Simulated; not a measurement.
# H_O (+2) in a 54-atom cell of SrO (Fm-3m), part 2 of 2

Aim: the structure, spin and electronic states of H_O in SrO (Fm-3m) with charge +2. The model is a cell of 54 host atoms with 1 O taken out and 1 H put in.

Plane-wave PAW DFT, r2SCAN; relaxation and single points of a defect supercell at fixed charge in a uniform background.

So far: The structure; Geometry, r2SCAN.

### Step 3. Single point

Level of this step: plane-wave PAW DFT, r2SCAN; single point of a charged defect supercell on the structure relaxed with r2SCAN; PAW set soft_1.

Defect states can disperse in a cell of this size, so the energy is taken again at a 2×2×2 shifted mesh, on the relaxed structure. This run also reports how far each state near the gap is spread, and the spin density at the nuclei.

The sampling is now a 2×2×2 shifted mesh.

Contents of qp2_M1.point/input.yaml:

```yaml
crystal:
  checkpoint: "../qp2_M1.relax.run"
  host: checkpoint
total_charge: 2
basis:
  ecutwfc: 500
  xc_grid: 2
hamiltonian:
  xc: r2scan
  pseudopotentials: { kind: paw, paw: { folder: soft_1 } }
kpoints:
  mp_grid: { grid: [2, 2, 2], shift: [0.5, 0.5, 0.5] }
magnetization:
  spin_polarized: true
  initial_magnetization: 1
  spin_locking: { lock_magnetization: hard }
scf:
  occupations: { method: fermi_dirac, width: 0.01 }
  max_iter: 60
output:
  forces: true
  eigenvalues: true
  charged_corrections:
    epsilon: 3.86
    static_epsilon: 21.43
    defect_position: [0.666667, 0.666667, 0.333333]
  eigenstates: { localisation: true }
  populations: true
  efg: {}
checkpoint:
  read: "../qp2_M1.relax.run"
  write: "../qp2_M1.point.run"
  compress: false
  write_wavefunctions: false
  write_every: 100000
```

Launch:

```console
$ dft run input.yaml --threads 4 --pin off --max-ram 15073MiB --backend cpu --events-out ev --progress --plain --runs-dir out
```

Numbers of over 12 decimals in the logs are rounded to 6 here.

Output:

```text
[...]
crystal.checkpoint: the structure is that of <dir>, a `relax` run, at its step 4: its result, under r2scan at a charge of 2 e; 54 atoms read, 0 with a starting moment; crystal.structure_sha256 for this input is
Sr: output.efg is read without spin–orbit coupling, which moves field gradients at and beside such atoms by some per cent and up to a factor of two; PAW files take it under magnetization.noncollinear and magnetization.spin_orbit
[...]
Crystal: 54 atoms, lattice volume = 927.516 Å³
Basis set: ecut = 500 eV, 23505 PW (Γ), exchange–correlation on 160×160×160 points (8 copies of the dense FFT grid, shifted against one another)
Bands: 267, of which v1, the nominal top of the filled ones, is band 213 counted from 1 (212 counted from 0)
Symmetry: 1 space group operations
[...]
k-points: 4 of 8 (time reversal used)
[...]
Stability of the state it starts from, as read at its close in the collinear treatment: not read, because the mixer in use, unlike msr1, does not test its closes by its own steps (another_mixer); its run was given moments
Starting moments: Σ|m| = 1 μB on 54 of 54 sites; this step starts from the density that it was given
[...]
SCF iter   1: F=—  HF=-110893.713810 eV  |F-HF|=—  |Δ(HF+E_count)|=         —  Δρ=1.89e-3 (↑2.17e-4 ↓1.89e-3)  dr2=1.71e-2  dr2_τ=2.41e-4  dr2_m=7.53e-3  M=1.000 μB ∫|m|=1.214 μB  β_m=1.20  ethr=3.81e-6  ⟨swp⟩=11.6  Hψ=20760  notcnv=0  defer=56
[...]
spin=Collinear: Kerker preconditioning applied to the charge; magnetization (m = ρ↑ − ρ↓) channel mixes plain (no charge-response kernel on spin).
SCF iter   2: F=—  HF=-110893.719222 eV  |F-HF|=—  |Δ(HF+E_count)|=   5.41e-3  Δρ=1.37e-3 (↑6.77e-4 ↓1.37e-3)  dr2=2.13e-2  dr2_τ=9.28e-5  dr2_m=1.16e-3  M=1.000 μB ∫|m|=1.214 μB  β_m=1.20  ethr=3.81e-6  ⟨swp⟩=2.1  Hψ=4009  notcnv=0  defer=293  κ⁻¹=1.0e0(r=1)
[...]
SCF iter  13: F=-110893.722792 eV  HF=-110893.722792 eV  |F-HF|=3.33e-9  |Δ(HF+E_count)|=   2.10e-8  Δρ=1.14e-6 (↑1.10e-6 ↓1.14e-6)  dr2=3.00e-8  dr2_τ=4.51e-10  dr2_m=1.33e-10  M=1.000 μB ∫|m|=1.211 μB  ethr=1.96e-11  ⟨swp⟩=3.0  Hψ=5030  notcnv=0
SCF 1 converged in 13 iterations: F = -110893.722792 eV  dr2 = 3.00e-8
[...]
this state was not tested for a lower state beside it, because the mixer in use, unlike msr1, does not test its closes by its own steps (another_mixer; see scf.mixing.algorithm and scf.lower_state_search)
SCF converged after 13 iterations
Magnetization: 1.0000 μB (213.0000 up, 212.0000 down)
Absolute magnetization: 1.2084 μB (∫|ρ↑−ρ↓|, with the PAW one-centre terms)
[...]
Per-site moments (μB) at R_I (Å): [(-0.00068049, 1.062503), (0.011925, 1.019758), (-0.000678765, 1.062555), [... 51 left out ...]
Free energy (F): -110893.722792 eV
[...]
Internal energy: -110893.714647 eV  (E = F + TS)
E sigma→0 (E₀):  -110893.718720 eV
Entropy (-TS):   -0.008145 eV (-0.151 meV/atom)
Fermi energy:    7.356789 (↑ 9.397668, ↓ 7.356784) eV
[...]
--- Forces (eV/Å), atoms counted from 1 ---
  atom   1  Sr     0.02463991     0.01755081     0.00512598
  atom   2  O      0.00941616     0.00594806    -0.00033992
  [... 24 atoms left out ...]
  atom  27  Sr     0.00937833     0.00324458     0.01517490
  [... 3 atoms left out ...]
  atom  31  Sr     0.00696804     0.00933742     0.00742539
  [... 1 atom left out ...]
  atom  33  Sr     0.00005763    -0.00746629    -0.00548889
  atom  34  O     -0.00171955     0.00503512    -0.00881128
  [... 8 atoms left out ...]
  atom  43  Sr     0.00509995     0.00462073     0.00600261
  [... 1 atom left out ...]
  atom  45  Sr    -0.00735812    -0.00732623    -0.00697076
  atom  46  O      0.01748239    -0.00084420    -0.00612267
  [... 2 atoms left out ...]
  atom  49  Sr    -0.00574534    -0.00498127    -0.01068781
  atom  50  O      0.01485095     0.00413419    -0.00539221
  [... 1 atom left out ...]
  atom  52  H     -0.00075766    -0.00067430    -0.00084707
  [... 2 atoms left out ...]
  max |Σ_I F_I| component: 3.69e-3 eV/Å
--- PAW observables at the nuclei: V_zz in 10²¹ V/m², potentials from the cell's mean, atoms counted from 1 ---
  [... 52 lines on atoms farther from the defect left out ...]
  atom  27  Sr V_zz =    +5.413190   η = 0.0293   by run symmetry: allowed
            electrostatic potential = -5511.046490 V   contact ρ = 414136.479023 e/Å³   contact ρ_s (e/Å³): all electrons -0.049880, valence -0.048288
  [... 6 lines on atoms farther from the defect left out ...]
  atom  31  Sr V_zz =    +5.444973   η = 0.0262   by run symmetry: allowed
[...]
atom  33  Sr V_zz =    +5.444305   η = 0.0203   by run symmetry: allowed
[...]
atom  34  O  V_zz =    +0.666219   η = 0.0607   by run symmetry: allowed
[...]
atom  43  Sr V_zz =    +5.481827   η = 0.0164   by run symmetry: allowed
[...]
atom  45  Sr V_zz =    +5.410652   η = 0.0300   by run symmetry: allowed
[...]
atom  46  O  V_zz =    +0.715173   η = 0.0901   by run symmetry: allowed
[...]
atom  49  Sr V_zz =    +5.397125   η = 0.0259   by run symmetry: allowed
[...]
atom  50  O  V_zz =    +0.767539   η = 0.0955   by run symmetry: allowed
[...]
atom  52  H  V_zz =    -0.000714   η = 0.9662   by run symmetry: allowed
[...]
--- Charged-cell corrections in eV (Makov–Payne, q = +2.000 e, ε = 3.860 of the electrons, 21.430 with the ions) ---
[...]
E_corr1          = +2.209667  (monopole, q²α_M/2εL)
  F Makov-Payne    = n/a  (the rows are of the electrons' constant alone; dft place-levels tells what screens the charge)
[...]
--- Band table (eV; the first three rows and the last of 8) ---
[...]
[... further k-points left out ...]
--- Löwdin populations: 54 sites ---
  site symbol       q [e]    m [muB]
     0     Sr      8.3261    -0.0016
     1      O      7.3626     0.0126
  [... 24 atoms left out ...]
    26     Sr      8.3366    -0.0010
  [... 3 atoms left out ...]
    30     Sr      8.3364    -0.0011
  [... 1 atom left out ...]
    32     Sr      8.3362    -0.0012
    33      O      7.3522     0.0356
  [... 8 atoms left out ...]
    42     Sr      8.3362    -0.0012
  [... 1 atom left out ...]
    44     Sr      8.3365    -0.0011
    45      O      7.3502     0.0391
  [... 2 atoms left out ...]
    48     Sr      8.3367    -0.0011
    49      O      7.3484     0.0422
  [... 1 atom left out ...]
    51      H      1.6588    -0.0002
  [... 2 atoms left out ...]
  spilling = 0.017483 (of n_electrons = 425.000000)
```

Wall time 5.1 min (4 threads of Arm Neoverse V2, shared host); peak memory 6.3 GiB; 19 min of CPU time.

In the SCF lines HF is the Harris–Foulkes energy and dr2 the Hartree energy of the density residual, in eV; the loop may stop once dr2 is under the threshold and the program's other checks hold. Hψ counts applications of the Hamiltonian.

Under r2SCAN at a 2×2×2 shifted mesh the largest force component on this structure is 0.04 eV/Å.

States next to the filling edge at the first k-point, on the run's own zero (eigenstates.tsv). The participation number counts the atoms that a state is spread over, of 54; bands count from 0.

```
spin  band  energy (eV)  occupation  participation  largest share on  share
down   205        7.253        1.00           24.6               O28   0.08
down   206        7.254        1.00           24.0               O10   0.07
down   207        7.277        1.00           24.0                O6   0.06
down   208        7.314        0.99           21.4               O26   0.07
down   209        7.317        0.98           20.4                O4   0.08
down   210        7.322        0.97           20.3               O42   0.08
down   211        7.392        0.03           22.1               O26   0.06
down   212        7.397        0.02           21.5               O26   0.06
down   213       11.769        0.00           49.2              Sr13   0.03
down   214       11.771        0.00           49.2              Sr37   0.03
down   215       11.774        0.00           48.1               Sr5   0.03
  up   207        7.205        1.00           27.3               O50   0.05
  up   208        7.206        1.00           25.3               O16   0.07
  up   209        7.214        1.00           25.9               O38   0.06
  up   210        7.230        1.00           25.9               O42   0.05
  up   211        7.270        1.00           25.6                O6   0.05
  up   212        7.274        1.00           25.7                O6   0.05
  up   213       11.770        0.00           49.2              Sr13   0.03
  up   214       11.772        0.00           49.2              Sr37   0.03
  up   215       11.775        0.00           48.1               Sr5   0.03
  up   216       12.243        0.00           48.6               Sr9   0.03
  up   217       12.245        0.00           48.6              Sr21   0.03
```

Valence electrons by atom (Löwdin), nearest atoms first, with the excess over far atoms of the same element, which can also hold differences between inequivalent host sites (the log counts sites from 0):

```
atom  distance from the centre (Å)  electrons  excess
 H52                          0.01      1.659       -
Sr31                          2.68      8.336   0.010
Sr43                          2.68      8.336   0.010
Sr27                          2.68      8.337   0.010
Sr49                          2.68      8.337   0.010
Sr45                          2.68      8.337   0.010
Sr33                          2.69      8.336   0.010
 O50                          3.62      7.348   0.002
```

The largest moments in the atoms' spheres: O26 0.07, O6 0.07, O18 0.07, O42 0.07, O44 0.07, O32 0.07 μB.

Contact couplings A = (2/3) μ0 ge μB gN μN ρs / (2S h), for each element's most abundant magnetic isotope:

```
atom  isotope  distance from the centre (Å)  contact spin density (e/Å³)  A (MHz)
 O26      17O                          6.32                       0.0580     -5.2
  O6      17O                          6.32                       0.0577     -5.2
 O44      17O                          6.31                       0.0572     -5.1
 O42      17O                          6.32                       0.0572     -5.1
 O18      17O                          6.31                       0.0572     -5.1
 O32      17O                          6.31                       0.0570     -5.1
  O4      17O                          6.32                       0.0566     -5.1
 O28      17O                          6.32                       0.0565     -5.1
Sr53     87Sr                          4.46                       -0.125      3.6
Sr15     87Sr                          4.46                       -0.125      3.6
```

From the caveats of place-levels on the r2SCAN run of this state at a 2×2×2 shifted mesh, each cut to its opening words:

- charge +2 (1 μB): it parts from the run at its places by a charge that spreads by about 4.3 Å along one vector (1.5 Å or more is wide), by its potential at epsilon 3.86, taken [...]
- charge +2 (1 μB): a band-filling correction moves a carrier to the host's band edge, which changes its energy by -0.207 eV
- charge +2 (1 μB): its alignment with the host at atomic sites is doubtful: the cell is too small to show whether the defect's potential has decayed: take a larger one
- charge +2 (1 μB): flagged: stability check not made

### Step 4. What came out

* charge: +2
* total moment: 1.00 μB, locked in the input
* energy gained in the first finished relaxation of this state as set up: 0.56 eV, from the randomly displaced start
* largest displacement from the ideal sites: 0.10 Å
* neighbours of H52: Sr 2.68, Sr 2.68, Sr 2.68, Sr 2.68, Sr 2.68, Sr 2.68 Å
* move of H52 off its site: 0.00 Å
* states at the filling edge: filled in part
* largest moment in an atom's sphere: 0.07 μB on O26; 7 others come within a tenth of that

In words: At charge +2 the cell relaxes by 0.56 eV from its start (a figure that depends in part on that start) in its first finished relaxation; after the last one (r2SCAN) atoms stand up to 0.10 Å from the ideal sites. place-levels (r2SCAN) holds charge +2 at 1 μB, and puts (+2/+1) at 0.00 eV (with band filling) above the valence top, with a gap of 3.80 eV. The energy fell by 0.558 eV from the randomly displaced start; against the sites as typed, Sr43 ends farthest off, by 0.10 Å, once the mean shift is taken out. Against a neutral run at the same places, place-levels reads the difference in charge as wide (4.32 Å where it is widest against the cell, wide from 1.55 Å); the carrier so read can be that of either run. Under r2SCAN at a 2×2×2 shifted mesh, some levels at the filling edge are filled in part, under a smearing of 0.01 eV. Under r2SCAN at a 2×2×2 shifted mesh, the place-levels run that reads this state adds a band-filling term of -0.21 eV, which it does where it finds carriers beyond a band edge of the host. Under r2SCAN the spin or a carrier reads as spread out; as far as it is, those hyperfine couplings shrink as the cell grows and aren't those of a centre alone. Limits: r2SCAN makes the gap too small and tends to spread out bound carriers.

[Logs are printed without paths, hosts, clocks, repeated set-up lines and the standing remarks that a program may print on its own settings, such as how far it seeks lower states.]

[Hosts, paths, dates, database ids (printed as entryN), source tags and the programs' standing remarks are cut or masked in the printed files.]

[A defect's name tells the site on which it was built; relaxed atoms can leave that site.]

[For some hosts the program warned that the k-mesh of the response run may be too coarse for force constants and the static dielectric constant; such warnings are not shown here.]
